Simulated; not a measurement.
# Sr_Si in Si3N4 (P6_3/m), charge 0, part 2 of 2

Wanted: the geometry of Sr_Si at charge 0 in Si3N4 (P6_3/m), and the states that it brings. We take a cell of 126 host atoms with 1 Si taken out and 1 Sr put in.

Plane-wave PAW DFT, PBEsol; relaxation and single points of a defect supercell.

So far: The structure; Relaxing the atoms, PBEsol.

**3. Levels and charges at this geometry**

Level of this step: plane-wave PAW DFT, PBEsol; single point of a neutral defect supercell on the structure relaxed with PBEsol; PAW set soft_1.

Defect states can disperse in a cell of this size, so the energy is taken again at a 2×2×2 shifted mesh, on the relaxed structure. This run also reports how far each state near the gap is spread, and the spin density at the nuclei.

The sampling is now a 2×2×2 shifted mesh.

Contents of q0_M2.point/input.yaml:

```yaml
crystal:
  checkpoint: "../q0_M2.relax.run"
  host: checkpoint
basis:
  ecutwfc: 420
  xc_grid: 2
hamiltonian:
  xc: pbesol
  pseudopotentials: { kind: paw, paw: { folder: soft_1 }, xc_functional: pbe }
kpoints:
  mp_grid: { grid: [2, 2, 2], shift: [0.5, 0.5, 0.5] }
magnetization:
  spin_polarized: true
  initial_magnetization: 2
  spin_locking: { lock_magnetization: hard }
scf:
  occupations: { method: fermi_dirac, width: 0.01 }
  max_iter: 100
output:
  forces: true
  eigenvalues: true
  charged_corrections:
    epsilon: [4.29, 4.29, 4.37]
    static_epsilon: [8.29, 8.29, 8.25]
    defect_position: [0.352834, 0.473222, 0.583333]
  eigenstates: { localisation: true }
  populations: true
  efg: {}
  band_densities: [{ bands: [v1, v1] }, { bands: [c1, c1] }]
  write_density: true
  write_potential: true
  volumetric_format: npy
  elf: true
checkpoint:
  read: "../q0_M2.relax.run"
  write: "../q0_M2.point.run"
  compress: false
  write_wavefunctions: false
  write_every: 100000
```

Started as:

```bash
> dft run input.yaml --threads 4 --pin off --max-ram 15073MiB --backend cpu --events-out ev --progress --plain --runs-dir out
```

Numbers of over 12 decimals in the logs are rounded to 6 here.

Log:

```text
[...]
crystal.checkpoint: the structure is that of <dir>, a `relax` run, at its step 16: its result, under pbesol at a charge of 0 e; 126 atoms read, 0 with a starting moment; crystal.structure_sha256 for this input is
Sr: output.efg is read without spin–orbit coupling, which moves field gradients at and beside such atoms by some per cent and up to a factor of two; PAW files take it under magnetization.noncollinear and magnetization.spin_orbit
[...]
Crystal: 126 atoms, lattice volume = 1318.628 Å³
Basis set: ecut = 420 eV, 25805 PW (Γ), exchange–correlation on 180×180×120 points (8 copies of the dense FFT grid, shifted against one another)
Bands: 418, of which v1, the nominal top of the filled ones, is band 291 counted from 1 (290 counted from 0)
Symmetry: 1 space group operations
[...]
k-points: 4 of 8 (time reversal used)
[...]
Stability of the state it starts from, as read at its close in the collinear treatment: not read negative (Ritz values of 1 − χ₀K, real part plus size of imaginary part, from 1.1 to 1.3, by its mixing steps under no symmetry); [...]
Starting moments: Σ|m| = 2 μB on 126 of 126 sites; this step starts from the density that it was given
[...]
iter 1 solved again at ethr=3.38e-6 eV; its pass at ethr=3.10e-3 eV (dr2=1.96e-2 eV) is discarded
[...]
SCF iter   9: F=-63826.803748 eV  HF=-63826.803748 eV  |F-HF|=9.23e-9  |Δ(HF+E_count)|=   1.10e-7  Δρ=8.41e-7 (↑6.85e-7 ↓8.41e-7)  dr2=3.11e-8  dr2_m=1.02e-9  M=2.000 μB ∫|m|=2.150 μB  ethr=1.72e-11  ⟨swp⟩=16.6  Hψ=21977  notcnv=0
SCF 1 converged in 9 iterations: F = -63826.803748 eV  dr2 = 3.11e-8
[...]
SCF converged after 9 iterations
[...]
Magnetization: 2.0000 μB (292.0000 up, 290.0000 down)
Absolute magnetization: 2.1516 μB (∫|ρ↑−ρ↓|, with the PAW one-centre terms)
[...]
Per-site moments (μB) at R_I (Å): [(0.000456386, 0.709005), (0.000259895, 0.680836), (4.694410783098367e-6, 0.707309), [... 123 left out ...]
Free energy (F): -63826.803748 eV
[...]
Internal energy: -63826.803313 eV  (E = F + TS)
E sigma→0 (E₀):  -63826.803530 eV
Entropy (-TS):   -0.000435 eV (-0.003 meV/atom)
Fermi energy:    8.181713 (↑ 10.378336, ↓ 8.177217) eV
[...]
--- Forces (eV/Å), atoms counted from 1 ---
  atom   1  Si     0.02925091    -0.01380063     0.00307550
  atom   2  Si    -0.00956287     0.00719522     0.01926622
  [... 41 atoms left out ...]
  atom  44  Sr    -0.02600889     0.00323539     0.01118340
  [... 4 atoms left out ...]
  atom  49  Si     0.04658491     0.01823126     0.07639288
  [... 12 atoms left out ...]
  atom  62  N      0.01529076     0.00160920    -0.02071044
  [... 4 atoms left out ...]
  atom  67  N     -0.01075810    -0.00888435     0.01099127
  [... 3 atoms left out ...]
  atom  71  N      0.01575986     0.02402787     0.00525715
  [... 11 atoms left out ...]
  atom  83  N      0.00794296     0.00047760    -0.00384687
  [... 2 atoms left out ...]
  atom  86  Si    -0.02280598     0.01554566    -0.04542861
  [... 4 atoms left out ...]
  atom  91  Si     0.04961806     0.04050397    -0.07470457
  [... 21 atoms left out ...]
  atom 113  N      0.00605792     0.03321125    -0.00385051
  [... 13 atoms left out ...]
  max |Σ_I F_I| component: 1.01e-4 eV/Å
--- PAW observables at the nuclei: V_zz in 10²¹ V/m², potentials from the cell's mean, atoms counted from 1 ---
  [... 2 lines on atoms farther from the defect left out ...]
  atom   2  Si V_zz =    +2.623546   η = 0.7129   by run symmetry: allowed
            electrostatic potential = -1360.543203 V   contact ρ = 12820.465936 e/Å³   contact ρ_s (e/Å³): all electrons -0.043925, valence -0.042703
  [... 82 lines on atoms farther from the defect left out ...]
  atom  44  Sr V_zz =    -3.614981   η = 0.1442   by run symmetry: allowed
[...]
atom  49  Si V_zz =    -2.400979   η = 0.5792   by run symmetry: allowed
[...]
atom  62  N  V_zz =    -6.159314   η = 0.5990   by run symmetry: allowed
[...]
atom  67  N  V_zz =    -4.226362   η = 0.0197   by run symmetry: allowed
[...]
atom  71  N  V_zz =    -3.607254   η = 0.4851   by run symmetry: allowed
[...]
atom  83  N  V_zz =    -4.421661   η = 0.1591   by run symmetry: allowed
[...]
atom  86  Si V_zz =    +2.595938   η = 0.8300   by run symmetry: allowed
[...]
atom  91  Si V_zz =    -2.429587   η = 0.5620   by run symmetry: allowed
[...]
atom 113  N  V_zz =    -3.840349   η = 0.4046   by run symmetry: allowed
[...]
--- Band table (eV; the first three rows and the last of 8) ---
[...]
[... further k-points left out ...]
--- Löwdin populations: 126 sites ---
  site symbol       q [e]    m [muB]
     0     Si      2.6416     0.0001
     1     Si      2.6949    -0.0024
  [... 41 atoms left out ...]
    43     Sr      8.1359     0.0286
  [... 4 atoms left out ...]
    48     Si      2.6589    -0.0068
  [... 12 atoms left out ...]
    61      N      5.9000     0.5003
  [... 4 atoms left out ...]
    66      N      5.9814     0.2685
  [... 3 atoms left out ...]
    70      N      6.0363     0.1575
  [... 11 atoms left out ...]
    82      N      5.9001     0.0232
  [... 2 atoms left out ...]
    85     Si      2.6920    -0.0020
  [... 4 atoms left out ...]
    90     Si      2.6578    -0.0068
  [... 21 atoms left out ...]
   112      N      6.0357     0.1516
  [... 13 atoms left out ...]
  spilling = 0.014381 (of n_electrons = 582.000000)
--- Band densities, each state counted as filled ---
  window                                       electrons  max residual (eV)  cut levels
  bands: [v1, v1]                    1.000000 + 1.000000             9.1e-5           0
  bands: [c1, c1]                    1.000000 + 1.000000             1.5e-4           0
```

Wall time 11 min (4 threads of Arm Neoverse V1, shared host); peak memory 10 GiB.

In the SCF lines HF is the Harris–Foulkes energy and dr2 the Hartree energy of the density residual, in eV; the loop may stop once dr2 is under the threshold and the program's other checks hold. Hψ counts applications of the Hamiltonian.

Under PBEsol at a 2×2×2 shifted mesh the largest force component on this structure is 0.09 eV/Å.

States next to the filling edge at the first k-point, on the run's own zero (eigenstates.tsv). The participation number counts the atoms that a state is spread over, of 126; bands count from 0.

```csv
spin,band,energy (eV),occupation,participation,largest share on,share
down,284,7.803,1.00,26.6,N113,0.15
down,285,7.822,1.00,34.7,N71,0.09
down,286,7.870,1.00,21.4,N71,0.12
down,287,7.960,1.00,26.6,N62,0.12
down,288,8.013,1.00,35.2,N113,0.08
down,289,8.122,1.00,13.2,N71,0.17
down,290,8.228,0.01,11.4,N67,0.24
down,291,8.695,0.00,5.0,N62,0.39
down,292,12.650,0.00,72.7,Si56,0.05
down,293,12.704,0.00,62.4,Si56,0.06
down,294,12.844,0.00,92.3,Si56,0.03
up,286,7.773,1.00,37.6,N103,0.05
up,287,7.844,1.00,35.6,N62,0.11
up,288,7.920,1.00,25.4,N67,0.10
up,289,7.965,1.00,39.0,N113,0.07
up,290,8.029,1.00,15.5,N71,0.16
up,291,8.114,1.00,21.4,N62,0.11
up,292,12.626,0.00,53.5,Si56,0.08
up,293,12.685,0.00,74.2,Si56,0.05
up,294,12.836,0.00,93.3,Si56,0.03
up,295,12.882,0.00,88.3,Si100,0.03
up,296,12.931,0.00,42.7,Si4,0.06
```

Under PBEsol at the first k-point of a 2×2×2 shifted mesh, the highest filled state is spin down, spread over 13 of 126 atoms, and the lowest empty one, 0.11 eV above it, is spin down, spread over 11 of 126 atoms.

Löwdin populations of the atoms near the centre, and their excess over far atoms of the same element, which can also hold differences between inequivalent host sites (the log counts sites from 0):

```csv
atom,distance from the centre (Å),electrons,excess
Sr44,0.41,8.136,-
N113,2.04,6.036,0.132
N67,2.06,5.981,0.077
N71,2.08,6.036,0.132
N62,2.62,5.900,-0.004
Si86,2.92,2.692,0.051
Si2,2.95,2.695,0.054
N83,3.00,5.900,-0.004
```

The largest moments in the atoms' spheres: N62 0.32, N76 0.17, N67 0.16, N71 0.09, N113 0.09, N22 0.04 μB.

Isotropic hyperfine couplings from the contact spin densities (Fermi contact term with core polarisation, no dipolar part), the largest:

```csv
atom,isotope,distance from the centre (Å),contact spin density (e/Å³),A (MHz)
Si52,29Si,3.29,-0.166,10.9
N62,14N,2.62,0.371,8.9
Si56,29Si,3.28,-0.107,7.0
Si49,29Si,3.16,-0.0834,5.5
Si91,29Si,3.16,-0.0818,5.4
Si46,29Si,5.61,-0.0527,3.5
Si47,29Si,3.18,-0.0505,3.3
N76,14N,4.74,0.137,3.3
Si88,29Si,5.60,-0.0492,3.2
Si89,29Si,3.17,-0.0477,3.1
```

Spin density in the ab plane at fractional z = 0.583, through the centre, with atoms of Si and Sr and N within 0.45 Å of it.

Values in e/Å³, 13 rows by 16 columns, each cell a mean:
```
0.00 0.01 0.01 0.00 0.00 0.00 0.00 0.00 0.00 0.00 0.00 0.00 0.00 0.00 0.00 0.00
0.00 0.00 0.00 0.00 0.00 0.00 0.00 0.00 0.00 0.00 0.00 0.00 0.00 0.00 0.00 0.00
0.00 0.00 0.00 0.00 0.00 0.00 0.00 0.00 0.00 0.01 0.00 0.00 0.00 0.00 0.01 0.00
0.00 0.00 0.00 0.00 0.00 0.00 0.00 0.00 0.02 0.00 0.00 0.00 0.00 0.00 0.00 0.00
0.00 0.00 0.00 0.00 0.00 0.00 0.00 0.00 0.00 0.00 0.00 0.00 0.00 0.00 0.00 0.00
0.00 0.00 0.00 0.01 0.01 0.00 0.00 0.00 0.00 0.00 0.00 0.00 0.00 0.00 0.00 0.00
0.00 0.00 0.01 0.17 0.03 0.03 0.02 0.00 0.01 0.01 0.00 0.00 0.00 0.00 0.00 0.00
0.00 0.01 0.14 0.05 0.00 0.01 0.00 0.00 0.01 0.01 0.00 0.00 0.00 0.01 0.01 0.00
0.00 0.00 0.01 0.00 0.01 0.12 0.04 0.00 0.00 0.00 0.00 0.00 0.00 0.00 0.00 0.00
0.00 0.00 0.00 0.00 0.09 0.39 0.02 0.00 0.00 0.00 0.00 0.00 0.00 0.00 0.00 0.00
0.00 0.00 0.00 0.00 0.08 0.10 0.01 0.00 0.00 0.00 0.00 0.00 0.00 0.00 0.00 0.00
0.00 0.00 0.01 0.15 0.02 0.00 0.00 0.00 0.00 0.00 0.00 0.00 0.00 0.00 0.01 0.00
0.00 0.02 0.15 0.04 0.00 0.00 0.00 0.00 0.00 0.00 0.00 0.00 0.00 0.00 0.00 0.00
```
Columns run along a (13.2 Å), rows up along b (13.2 Å). Atoms in or near the plane, at fractional coordinates: Si at (0.02, 0.81), Sr at (0.35, 0.44), Si at (0.69, 0.14), Si at (0.18, 0.19), Si at (0.53, 0.88), Si at (0.86, 0.55), Si at (0.12, 0.65), Si at (0.47, 0.30), Si at (0.79, 0.98), N at (0.00, 0.67), N at (0.32, 0.26), N at (0.67, 0.00), N at (0.19, 0.46), N at (0.54, 0.12) and more.

ELF in the ab plane at fractional z = 0.583, through the centre, with atoms of Si and Sr and N within 0.45 Å of it. It is the smooth field of the valence electrons, not physical close to the nuclei.

Ten even steps from '0' (0.01) to '9' (0.87), each cell a mean:
```
0013444210000000000126985796332210000
0000000000000000012127986542222100121
2122110012332100122323421112210025775
3122200378875201222468752000001588998
3311115874685101136998984000026843896
5663138955873000279725861000148868963
9985259998730001589877410000137885348
3797235653100001356652000000012211476
6983321110000000011100000000000115885
6522221001110000000000000000012226997
1122111256620111000012332100122232431
0000136889624888510378876200221367752
0002586378368679714874686100125998984
0014785684584388228955873000259825872
0002688732898752159999730001489767620
0001233101343455335653100001367763100
0000000112566898332221000000011110000
0000012248942795122210010000000000000
2100222259977852221014553122210001333
4101223234444211102589985122210168887
3012236875210000137746984322102795378
1002699788510000268548853675215985786
0015883377200000268985359987436999752
0037998862000000134311574389523553200
```
Columns run along a (13.2 Å), rows up along b (13.2 Å). Atoms in or near the plane, at fractional coordinates: Si at (0.02, 0.81), Sr at (0.35, 0.44), Si at (0.69, 0.14), Si at (0.18, 0.19), Si at (0.53, 0.88), Si at (0.86, 0.55), Si at (0.12, 0.65), Si at (0.47, 0.30), Si at (0.79, 0.98), N at (0.00, 0.67), N at (0.32, 0.26), N at (0.67, 0.00), N at (0.19, 0.46), N at (0.54, 0.12) and more.

Valence density in the ab plane at fractional z = 0.583, through the centre, with atoms of Si and Sr and N within 0.45 Å of it. It is the smooth field of the valence electrons, not physical close to the nuclei.

Ten even steps from '0' (0.0 e/Å³) to '9' (3.5 e/Å³), each cell a mean:
```
0000000000000000000001368631000000000
0000000000000000000001222100000000000
0000000000000000000000100000000000000
0000000012321000000012100000000124421
0000000269830000001366410000001489731
1110001598410000002798310000002686310
4421012332000000013663100000001111012
9731001100000000001110000000000000137
7420000000000000000000000000000000258
1100000000000000000000000000000001232
0000000000000000000000000000000000100
0000001332001232100012321000000011100
0000037983125675100269731000001255310
0000158741266663001598410000002699410
0000122100255420002332000000013774100
0000000000011111001110000000001110000
0000000000135532000000000000000000000
0000000001499731000000000000000000000
0000000013564210000000000000000000000
0000000011110000000123211000000002332
0000001221000000002598420000000148962
0000026752000000014885211111000278620
0000159951000000012321013542101232100
0000145310000000000000148973100100000
```
Columns run along a (13.2 Å), rows up along b (13.2 Å). Atoms in or near the plane, at fractional coordinates: Si at (0.02, 0.81), Sr at (0.35, 0.44), Si at (0.69, 0.14), Si at (0.18, 0.19), Si at (0.53, 0.88), Si at (0.86, 0.55), Si at (0.12, 0.65), Si at (0.47, 0.30), Si at (0.79, 0.98), N at (0.00, 0.67), N at (0.32, 0.26), N at (0.67, 0.00), N at (0.19, 0.46), N at (0.54, 0.12) and more.

**4. Results**

```json
{
  "charge": "0",
  "total moment": "2.00 μB, locked in the input",
  "energy gained in the first finished relaxation of this state as set up": "16.80 eV, from the randomly displaced start",
  "largest displacement from the ideal sites": "0.89 Å",
  "neighbours of Sr44": "N 2.22, N 2.22, N 2.23, N 2.25, N 2.81, Si 2.92, Si 2.95, Si 2.97 Å",
  "move of Sr44 off its site": "0.41 Å",
  "highest filled state at the first k-point": "spin down, spread over 13 of 126 atoms",
  "lowest empty state at the first k-point": "0.11 eV above it, spin down, spread over 11 of 126 atoms",
  "largest moment in an atom's sphere": "0.32 μB on N62",
  "largest contact hyperfine coupling": "10.9 MHz (29Si, Si52)"
}
```

In words: At charge 0 the cell relaxes by 16.80 eV from its start (a figure that depends in part on that start) in its first finished relaxation; after the last one (PBEsol) atoms stand up to 0.89 Å from the ideal sites; at the first k-point the highest filled state is spread over 13 of 126 atoms and the lowest empty one lies 0.11 eV above it. place-levels (PBEsol) holds charge 0 at 2 μB (lowest) and 0 μB (0.05 eV over the lowest), and puts (+1/0) at -0.03 eV (with band filling) and (0/−1) at 0.21 eV above the valence top, with a gap of 4.19 eV. The energy fell by 16.805 eV from the randomly displaced start; against the sites as typed, N62 ends farthest off, by 0.89 Å, once the mean shift is taken out. What this leaves open: the images are only 8.7 Å apart; PBEsol makes the gap too small and tends to spread out bound carriers.

[Logs are printed without paths, hosts, clocks, repeated set-up lines and the standing remarks that a program may print on its own settings, such as how far it seeks lower states.]

[Hosts, paths, dates, database ids (printed as entryN), source tags and the programs' standing remarks are cut or masked in the printed files.]

[A defect's name tells the site on which it was built; relaxed atoms can leave that site.]

[For some hosts the program warned that the k-mesh of the response run may be too coarse for force constants and the static dielectric constant; such warnings are not shown here.]
